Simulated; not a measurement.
# AlN (F-43m) under biaxial strain in the (001) plane, part 2 of 3

Wanted: the shifts of the zone-centre modes of AlN (F-43m) with strain.

DFT LDA, scalar-relativistic, plane waves, PAW; PAW set soft_1.

So far. Step 3 (Tight relaxation): The forces vanish by symmetry and the pressure is 0.001 GPa, within the tolerances set. The cell now holds 10.23 Å³/atom.

### Step 4. Modes at rest

The modes at rest are the reference of the series, and the response to a field gives the dielectric tensor and the Born charges.

input.yaml

```yaml
crystal:
  lattice:
    - [0.0, 2.1710445665, 2.1710445665]
    - [2.1710445665, 0.0, 2.1710445665]
    - [2.1710445665, 2.1710445665, 0.0]
  atoms:
    - { symbol: "N", position: [0.25, 0.25, 0.25] }
    - { symbol: Al, position: [0.0, 0.0, 0.0] }
kpoints:
  mp_grid: { grid: [12, 12, 12] }
hamiltonian:
  xc: lda
  pseudopotentials: { kind: paw, paw: { folder: soft_1 }, xc_functional: pbe }
scf:
  occupations: { method: fixed }
output:
  eigenvalues: true
phonons:
  method: dfpt
  dielectric: true
  rigid_motions: translations
```

The run is started by

```
$ dft run input.yaml --threads 4 --pin off --max-ram 10240MiB --backend cpu --events-out ev --progress --plain --runs-dir out
```

Numbers of over 12 decimals in the logs are rounded to 6 here.

Log:

```text
[...]
Crystal: 2 atoms, lattice volume = 20.466 Å³
Basis set: ecut = 420 eV, 411 PW (Γ), exchange–correlation on 48×48×48 points (8 copies of the dense FFT grid, shifted against one another)
Bands: 8, of which v1, the nominal top of the filled ones, is band 4 counted from 1 (3 counted from 0)
Symmetry: 24 space group operations
k-points: 280 of 1728 (irreducible under 4 space group operations, time reversal used)
[...]
SCF iter   1: F=—  HF=-891.330860 eV  |F-HF|=—  |Δ(HF+E_count)|=         —  Δρ=1.37e-1  dr2=4.64e0  ethr=3.10e-3  ⟨swp⟩=4.1  Hψ=14596  notcnv=0  defer=5
[...]
SCF iter   8: F=-889.811233 eV  HF=-889.811233 eV  |F-HF|=2.27e-13  |Δ(HF+E_count)|=  1.86e-10  Δρ=1.39e-7  dr2=1.53e-12  ethr=1.25e-12  ⟨swp⟩=5.7  Hψ=9896  notcnv=0
SCF 1 converged in 8 iterations: F = -889.811233 eV  dr2 = 1.53e-12
[...]
NSCF: frozen V_eff on 1 k-points
DFPT response loops at Γ: preconditioner auto → none (the input reference at scf.mixing.eps_inf says where Resta's filter doesn't serve); β = 0.50; Broyden in place of MSR1
SCF converged after 8 iterations
Free energy (F): -889.811233 eV
[...]
Internal energy: -889.811233 eV  (E = F + TS)
E sigma→0 (E₀):  -889.811233 eV
Fermi energy:    6.855612 eV
[...]
--- Band table (eV; the first three rows and the last of 280) ---
[...]
--- Phonons (Γ-DFPT): 2 representative perturbations + reference, on 280 of 1728 k-points (Σ response iterations 6) ---
  k mesh reduced under 4 symmetry operations, with k and −k counted as one. Each operation leaves every solved perturbation unchanged. A smaller set is not considered because the run solves the response to a homogeneous field
  ASR residual: 6.747e-5 → 0.000e0 eV/Å²; symmetrization residual: 1.766e-7 eV/Å²
  ASR residual per site (eV/Å²): 6.75e-5 2.09e-5
  Γ frequencies (cm⁻¹): 0.00 0.00 0.00 664.97 664.97 664.97
  ε∞ (high-frequency dielectric tensor):
        4.538986     0.000000     0.000000
       -0.000000     4.538986     0.000000
        0.000000     0.000000     4.538986
  ε⁰ (static dielectric tensor: ions relaxed, cell fixed):
        8.356664     0.000000     0.000000
       -0.000000     8.356664     0.000000
        0.000000     0.000000     8.356664
  ε⁰ − ε∞ (ionic part):
        3.817678    -0.000000     0.000000
       -0.000000     3.817678     0.000000
        0.000000     0.000000     3.817678
  softest optical mode at Γ: 664.97 cm⁻¹; the repairs (sum rule, projections) moved no ω² at Γ by more than (1.15 cm⁻¹)²
  Born effective charges Z* (e; rows j = field, columns β = displacement):
    site 0:
        -2.54439    0.00000   -0.00000
        -0.00000   -2.54439   -0.00000
        -0.00000    0.00000   -2.54439
    site 1:
         2.54439   -0.00000    0.00000
         0.00000    2.54439    0.00000
         0.00000   -0.00000    2.54439
  Z* charge neutrality: 8.090e-6 e pre-enforcement
  k-mesh period / interband length: 36.8 Å / 1.68 Å = 21.91 at k = (0.0000, 0.0000, 0.0000), direct gap 4.387 eV — 14 or more, which is no proof of convergence
  optical modes at Γ without the LO–TO term, one row a degenerate level:
      ω (cm⁻¹)  modes    IR ((D/Å)²/amu)
        664.97      3            48.5963
  optical modes at Γ + LO–TO along q̂ = [1.0000, 0.0000, 0.0000]:
      ω (cm⁻¹)  modes    IR ((D/Å)²/amu)
        664.97      2            32.3975
        902.28      1            16.1988
  optical modes at Γ + LO–TO along q̂ = [0.0000, 1.0000, 0.0000]:
      ω (cm⁻¹)  modes    IR ((D/Å)²/amu)
        664.97      2            32.3975
        902.28      1            16.1988
  optical modes at Γ + LO–TO along q̂ = [0.0000, 0.0000, 1.0000]:
      ω (cm⁻¹)  modes    IR ((D/Å)²/amu)
        664.97      2            32.3975
        902.28      1            16.1988
```

The job ended after 3.4 s (4 threads of Intel Xeon Platinum 8559C (Emerald Rapids), shared host; peak memory 0.49 GiB; 12 s of CPU time).

Reading the cycles: dr2 is the Hartree energy of the density residual (eV), the measure of convergence; HF is the Harris–Foulkes estimate of the energy, which meets the free energy F at convergence.

This step gave:

* sum-rule residual before enforcement: 6.75e-5 eV/Å²
* miss of the charge sum rule: 8.09e-6 e
* point group: -43m
* highest optical mode at the zone centre (no LO-TO term): 665.0 cm⁻¹
* lowest optical zone-centre mode: 665.0 cm⁻¹
* mean high-frequency dielectric constant: 4.539
* largest Born charge (third of the trace): -2.544 e
* mean static dielectric constant: 8.357
* top of the zone-centre spectrum with the field: 902.3 cm⁻¹

Without the LO-TO term. Patterns of degenerate modes are one choice out of their space. The modes at Γ (shares of kinetic energy by element, %):

| mode | frequency (cm⁻¹) | symmetry | N % | Al % |
| --- | --- | --- | --- | --- |
| 1 | 0.0 | acoustic | 34 | 66 |
| 2 | 0.0 | acoustic | 34 | 66 |
| 3 | 0.0 | acoustic | 34 | 66 |
| 4 | 665.0 | T2 | 66 | 34 |
| 5 | 665.0 | T2 | 66 | 34 |
| 6 | 665.0 | T2 | 66 | 34 |

Displacements in mode 6 (665.0 cm⁻¹), the largest set to 1:
```
N1   0.00  1.00 -0.06
Al2  0.00 -0.52  0.03
```

Optical modes at the zone centre, without and with the macroscopic field of the longitudinal modes; each column is sorted by frequency, so a row need not hold one and the same mode. Modes with and without the field, by row:

| rank among optical modes | no field (cm⁻¹) | q along (1, 0, 0) (cm⁻¹) |
| --- | --- | --- |
| 1 | 665 | 665 |
| 2 | 665 | 665 |
| 3 | 665 | 902.3 |

Born charge (rows field, columns displacement) (e), principal values of the symmetric part by kind of site:

| atom | atoms with these values | low | middle | high | mean |
| --- | --- | --- | --- | --- | --- |
| N1 | 1 | -2.54 | -2.54 | -2.54 | -2.54 |
| Al2 | 1 | 2.54 | 2.54 | 2.54 | 2.54 |

In full for N1:

```
-2.54  0.00  0.00
 0.00 -2.54  0.00
 0.00  0.00 -2.54
```

High-frequency dielectric tensor:

```
4.54 0.00 0.00
0.00 4.54 0.00
0.00 0.00 4.54
```

Static dielectric tensor (ions relaxed, fixed cell):

```
8.36 0.00 0.00
0.00 8.36 0.00
0.00 0.00 8.36
```

Transverse modes. Lines of the infrared spectrum (strongest = 100):

| position (cm⁻¹) | label | relative intensity |
| --- | --- | --- |
| 665 | T2 | 100 |

Before it was imposed, the acoustic sum rule was missed by 6.7e-5 eV/Å² and the charge sum rule by 8.1e-6 e. Small misses are needed for a sound result but don't prove that mesh and cutoff are converged. The lowest optical mode is real, 665 cm⁻¹.

### Step 5. A member of the series: biaxial strain of +4 % in the (001) plane

The cell takes a biaxial strain of +4 % in the (001) plane. The strained lengths are held, while the rest of the cell and the atoms relax.

input.yaml, the sections that differ from step 4:

```yaml
crystal:
  lattice:
    - [0.0, 2.2578863493, 2.093008289]
    - [2.2578863493, 0.0, 2.093008289]
    - [2.2578863493, 2.2578863493, 0.0]
  atoms:
    - { symbol: "N", position: [0.25, 0.25, 0.25] }
    - { symbol: Al, position: [0.0, 0.0, 0.0] }
  conventional_axes: [[-1, 1, 1], [1, -1, 1], [1, 1, -1]]
output:
  forces: true
  stress: true
  eigenvalues: true
relax:
  adjacent_minimum: "off"
  f_tol: 0.001
  max_steps: 60
  cell: { stress_tol: 0.01, fix: [a, b, gamma] }
# kpoints, hamiltonian, scf: as in step 4
# phonons: removed
```

Log:

```text
[...]
Crystal: 2 atoms, lattice volume = 21.341 Å³
Basis set: ecut = 420 eV, 411 PW (Γ)
Bands: 8, of which v1, the nominal top of the filled ones, is band 4 counted from 1 (3 counted from 0)
Symmetry: 8 space group operations
[...]
k-points: 163 of 1728 (time reversal used)
[...]
P = ⅓ Tr σ = -6.2207 GPa (-62.207 kbar)
--- Band table (eV; the first three rows and the last of 163) ---
[...]
--- Relaxed structure (4 steps of the walk, 4 accepted, 2 SCFs on fresh bases) ---
[...]
cell:  # Å, volume = 21.0451 Å³
    - [0, 2.2578863493, 2.064032]
    - [2.2578863493, 0, 2.064032]
    - [2.2578863493, 2.2578863493, 0]
  atoms:
    - { symbol: N, position: [0.25, 0.25, 0.25] }
    - { symbol: Al, position: [0, 0, 0] }
[key lines of the parts left out:]
SCF converged after 4 iterations
Free energy (F): -889.760716 eV
Fermi energy:    6.806940 eV
```

Wall time 3.9 s (4 threads); peak memory 0.39 GiB.

Relaxation path:

| step | energy less that of the first step (eV) | largest force component (eV/Å) | pressure (GPa) | volume (Å³) |
| --- | --- | --- | --- | --- |
| 1 | 0.0000 | 0.0000 | -8.56 | 21.34 |
| 2 | -0.0023 | 0.0000 | -7.44 | 21.20 |
| 3 | -0.0033 | 0.0000 | -6.24 | 21.05 |
| 4* | -0.0028 | 0.0000 | -6.29 | 21.05 |
| 5 | -0.0028 | 0.0000 | -6.22 | 21.05 |
| 6* | -0.0028 | 0.0000 | -6.22 | 21.05 |

Relaxation steps marked * repeat the geometry before them on a plane-wave basis chosen anew for their cell, so energy and pressure can jump there.

Forces are held to the 8 operations that the run works with; a distortion that breaks them can't arise in this run.

| conventional cell, symmetrised | before | after | change |
| --- | --- | --- | --- |
| a (Å) | 3.193 | 3.193 | +0.0 % |
| b (Å) | 3.193 | 3.193 | +0.0 % |
| c (Å) | 4.186 | 4.128 | -1.4 % |
| volume (Å³/atom) | 10.67 | 10.52 | -1.4 % |

The relaxed structure:

```
N Al
1.0
     0.00000    2.25789    2.06403
     2.25789    0.00000    2.06403
     2.25789    2.25789    0.00000
N Al
1 1
Cartesian
  1.1289 1.1289 1.0320
  0.0000 0.0000 0.0000
```

This step gave:

```
pressure          : -6.221 GPa
gap on the k-mesh : 2.819 eV
volume per atom   : 10.52 Å³
```

The forces vanish by symmetry.

### Step 6. Zone-centre modes of the member: biaxial strain of +4 % in the (001) plane

The zone-centre modes follow for biaxial strain of +4 % in the (001) plane, with the response to a field.

input.yaml, the sections that differ from step 5:

```yaml
crystal:
  lattice:
    - [0.0, 2.2578863493, 2.0640320828]
    - [2.2578863493, 0.0, 2.0640320828]
    - [2.2578863493, 2.2578863493, 0.0]
  atoms:
    - { symbol: "N", position: [0.25, 0.25, 0.25] }
    - { symbol: Al, position: [0.0, 0.0, 0.0] }
output:
  eigenvalues: true
phonons:
  method: dfpt
  dielectric: true
  rigid_motions: translations
# kpoints, hamiltonian, scf: as in step 5
# relax: removed
```

Log:

```text
[...]
Crystal: 2 atoms, lattice volume = 21.045 Å³
Basis set: ecut = 420 eV, 411 PW (Γ), exchange–correlation on 48×48×48 points (8 copies of the dense FFT grid, shifted against one another)
Bands: 8, of which v1, the nominal top of the filled ones, is band 4 counted from 1 (3 counted from 0)
Symmetry: 8 space group operations
k-points: 868 of 1728 (irreducible under 1 space group operation, time reversal used)
[...]
SCF iter   1: F=—  HF=-891.199520 eV  |F-HF|=—  |Δ(HF+E_count)|=         —  Δρ=1.31e-1  dr2=4.47e0  ethr=3.10e-3  ⟨swp⟩=4.1  Hψ=45170  notcnv=0  defer=28
[...]
SCF iter   8: F=-889.760716 eV  HF=-889.760716 eV  |F-HF|=4.55e-13  |Δ(HF+E_count)|=  1.18e-10  Δρ=1.39e-7  dr2=1.63e-12  ethr=1.25e-12  ⟨swp⟩=5.7  Hψ=30586  notcnv=0
SCF 1 converged in 8 iterations: F = -889.760716 eV  dr2 = 1.63e-12
[...]
SCF converged after 8 iterations
Free energy (F): -889.760716 eV
[...]
Internal energy: -889.760716 eV  (E = F + TS)
E sigma→0 (E₀):  -889.760716 eV
Fermi energy:    6.806939 eV
[...]
--- Band table (eV; the first three rows and the last of 868) ---
[...]
k mesh reduced under 1 symmetry operation, with k and −k counted as one. Each operation leaves every solved perturbation unchanged. A smaller set is not considered because the run solves the response to a homogeneous field
  ASR residual: 6.469e-5 → 0.000e0 eV/Å²; symmetrization residual: 8.159e-7 eV/Å²
  ASR residual per site (eV/Å²): 6.47e-5 1.88e-5
  Γ frequencies (cm⁻¹): 0.00 0.00 0.00 603.33 643.81 643.81
  ε∞ (high-frequency dielectric tensor):
        4.597066     0.000000    -0.000000
        0.000000     4.597066     0.000000
        0.000000    -0.000000     4.695270
  ε⁰ (static dielectric tensor: ions relaxed, cell fixed):
        8.680549    -0.000000    -0.000000
       -0.000000     8.680549     0.000000
       -0.000000     0.000000     9.163401
  ε⁰ − ε∞ (ionic part):
        4.083483    -0.000000    -0.000000
       -0.000000     4.083483     0.000000
       -0.000000     0.000000     4.468131
[...]
Born effective charges Z* (e; rows j = field, columns β = displacement):
    site 0:
        -2.58353    0.00000    0.00000
         0.00000   -2.58353   -0.00000
         0.00000   -0.00000   -2.53256
    site 1:
         2.58353    0.00000   -0.00000
        -0.00000    2.58353    0.00000
         0.00000    0.00000    2.53256
  Z* charge neutrality: 8.595e-6 e pre-enforcement
[...]
optical modes at Γ without the LO–TO term, one row a degenerate level:
      ω (cm⁻¹)  modes    IR ((D/Å)²/amu)
        603.33      1            16.0484
        643.81      2            33.4018
  optical modes at Γ + LO–TO along q̂ = [1.0000, 0.0000, 0.0000]:
      ω (cm⁻¹)  modes    IR ((D/Å)²/amu)
        603.33      1            16.0484
        643.81      1            16.7009
        884.69      1            16.7009
  optical modes at Γ + LO–TO along q̂ = [0.0000, 1.0000, 0.0000]:
      ω (cm⁻¹)  modes    IR ((D/Å)²/amu)
        603.33      1            16.0484
        643.81      1            16.7009
        884.69      1            16.7009
  optical modes at Γ + LO–TO along q̂ = [0.0000, 0.0000, 1.0000]:
      ω (cm⁻¹)  modes    IR ((D/Å)²/amu)
        643.81      2            33.4018
        842.86      1            16.0484
```

It took 15 s on 4 threads; peak memory 0.79 GiB; 52 s of CPU time.

This step gave:

```yaml
sum_rule_residual_before_enforcement: 6.47e-5 eV/Å²
miss_of_the_charge_sum_rule: 8.59e-6 e
point_group: -42m
highest_optical_mode_at_the_zone_centre_no_lo_to_term: 643.8 cm⁻¹
lowest_optical_zone_centre_mode: 603.3 cm⁻¹
mean_high_frequency_dielectric_constant: 4.630
largest_born_charge_third_of_the_trace: -2.567 e
mean_static_dielectric_constant: 8.841
top_of_the_zone_centre_spectrum_with_the_field: 884.7 cm⁻¹
```

Without the LO-TO term. Patterns of degenerate modes are one choice out of their space. Modes at Γ, with each element's share of the kinetic energy:

| mode | frequency (cm⁻¹) | symmetry | N % | Al % |
| --- | --- | --- | --- | --- |
| 1 | 0.0 | acoustic | 34 | 66 |
| 2 | 0.0 | acoustic | 34 | 66 |
| 3 | 0.0 | acoustic | 34 | 66 |
| 4 | 603.3 | B2 | 66 | 34 |
| 5 | 643.8 | E | 66 | 34 |
| 6 | 643.8 | E | 66 | 34 |

Displacements in mode 4 (603.3 cm⁻¹), the largest set to 1:
```
N1   0.00  0.00  1.00
Al2  0.00  0.00 -0.52
```

Displacements in mode 5 (643.8 cm⁻¹), the largest set to 1:
```
N1   0.00  1.00  0.00
Al2  0.00 -0.52  0.00
```

Transverse modes. Infrared lines, with heights relative to the strongest:

| position (cm⁻¹) | label | relative intensity |
| --- | --- | --- |
| 603 | B2 | 48 |
| 644 | E | 100 |

Without the LO-TO term the lowest optical mode is real, 603 cm⁻¹, and the highest lies at 643.8 cm⁻¹.

Between step 4 and this run (strain 4 %) the value for the highest optical mode at the zone centre (no LO-TO term) moves from 665 cm⁻¹ to 644 cm⁻¹ (-3 %).

### Step 7. A member of the series: biaxial strain of -4 % in the (001) plane

The cell takes a biaxial strain of -4 % in the (001) plane. The strained lengths are held, while the rest of the cell and the atoms relax.

input.yaml, the sections that differ from step 6:

```yaml
crystal:
  lattice:
    - [0.0, 2.0842027838, 2.2378620035]
    - [2.0842027838, 0.0, 2.2378620035]
    - [2.0842027838, 2.0842027838, 0.0]
  atoms:
    - { symbol: "N", position: [0.25, 0.25, 0.25] }
    - { symbol: Al, position: [0.0, 0.0, 0.0] }
  conventional_axes: [[-1, 1, 1], [1, -1, 1], [1, 1, -1]]
output:
  forces: true
  stress: true
  eigenvalues: true
relax:
  adjacent_minimum: "off"
  f_tol: 0.001
  max_steps: 60
  cell: { stress_tol: 0.01, fix: [a, b, gamma] }
# kpoints, hamiltonian, scf: as in step 6
# phonons: removed
```

Log:

```text
[...]
Crystal: 2 atoms, lattice volume = 19.442 Å³
Basis set: ecut = 420 eV, 371 PW (Γ)
Bands: 8, of which v1, the nominal top of the filled ones, is band 4 counted from 1 (3 counted from 0)
Symmetry: 8 space group operations
[...]
k-points: 163 of 1728 (time reversal used)
[...]
--- Band table (eV; the first three rows and the last of 163) ---
[...]
--- Relaxed structure (4 steps of the walk, 4 accepted, 2 SCFs on fresh bases) ---
[...]
cell:  # Å, volume = 19.6181 Å³
    - [-5.621621099864649e-19, 2.0842027838, 2.258116]
    - [2.0842027838, 0, 2.258116]
    - [2.0842027838, 2.0842027838, -5.235621467044014e-19]
  atoms:
    - { symbol: N, position: [0.250000, 0.250000, 0.25] }
    - { symbol: Al, position: [0, 0, 0] }
[key lines of the parts left out:]
SCF converged after 5 iterations
Free energy (F): -889.745658 eV
Fermi energy:    7.509403 eV
P = ⅓ Tr σ = 9.1044 GPa (91.044 kbar)
```

Wall time 3.5 s (4 threads); peak memory 0.38 GiB; 13 s of CPU time.

The steps of the relaxation:

| step | energy less that of the first step (eV) | largest force component (eV/Å) | pressure (GPa) | volume (Å³) |
| --- | --- | --- | --- | --- |
| 1 | 0.0000 | 0.0000 | 11.47 | 19.44 |
| 2 | -0.0013 | 0.0000 | 10.22 | 19.53 |
| 3 | -0.0016 | 0.0000 | 9.11 | 19.61 |
| 4* | -0.0020 | 0.0000 | 9.16 | 19.61 |
| 5 | -0.0020 | 0.0000 | 9.10 | 19.62 |
| 6* | -0.0020 | 0.0000 | 9.10 | 19.62 |

Relaxation steps marked * repeat the geometry before them on a plane-wave basis chosen anew for their cell, so energy and pressure can jump there.

Forces are held to the 8 operations that the run works with; a distortion that breaks them can't arise in this run.

| conventional cell, symmetrised | before | after | change |
| --- | --- | --- | --- |
| a (Å) | 2.948 | 2.948 | -0.0 % |
| b (Å) | 2.948 | 2.948 | -0.0 % |
| c (Å) | 4.476 | 4.516 | +0.9 % |
| volume (Å³/atom) | 9.72 | 9.81 | +0.9 % |

The relaxed structure:

```
N Al
1.0
     0.00000    2.08420    2.25812
     2.08420    0.00000    2.25812
     2.08420    2.08420    0.00000
N Al
1 1
Cartesian
  1.0421 1.0421 1.1291
  0.0000 0.0000 0.0000
```

This step gave:

- pressure: 9.104 GPa
- gap on the k-mesh: 2.987 eV
- volume per atom: 9.809 Å³

The forces vanish by symmetry.

(Continued in part 3 of 3.)

[Logs are printed without paths, hosts, clocks, repeated set-up lines and the standing remarks that a program may print on its own settings, such as how far it seeks lower states.]

[Hosts, paths, dates, database ids (printed as entryN), source tags and the programs' standing remarks are cut or masked in the printed files.]
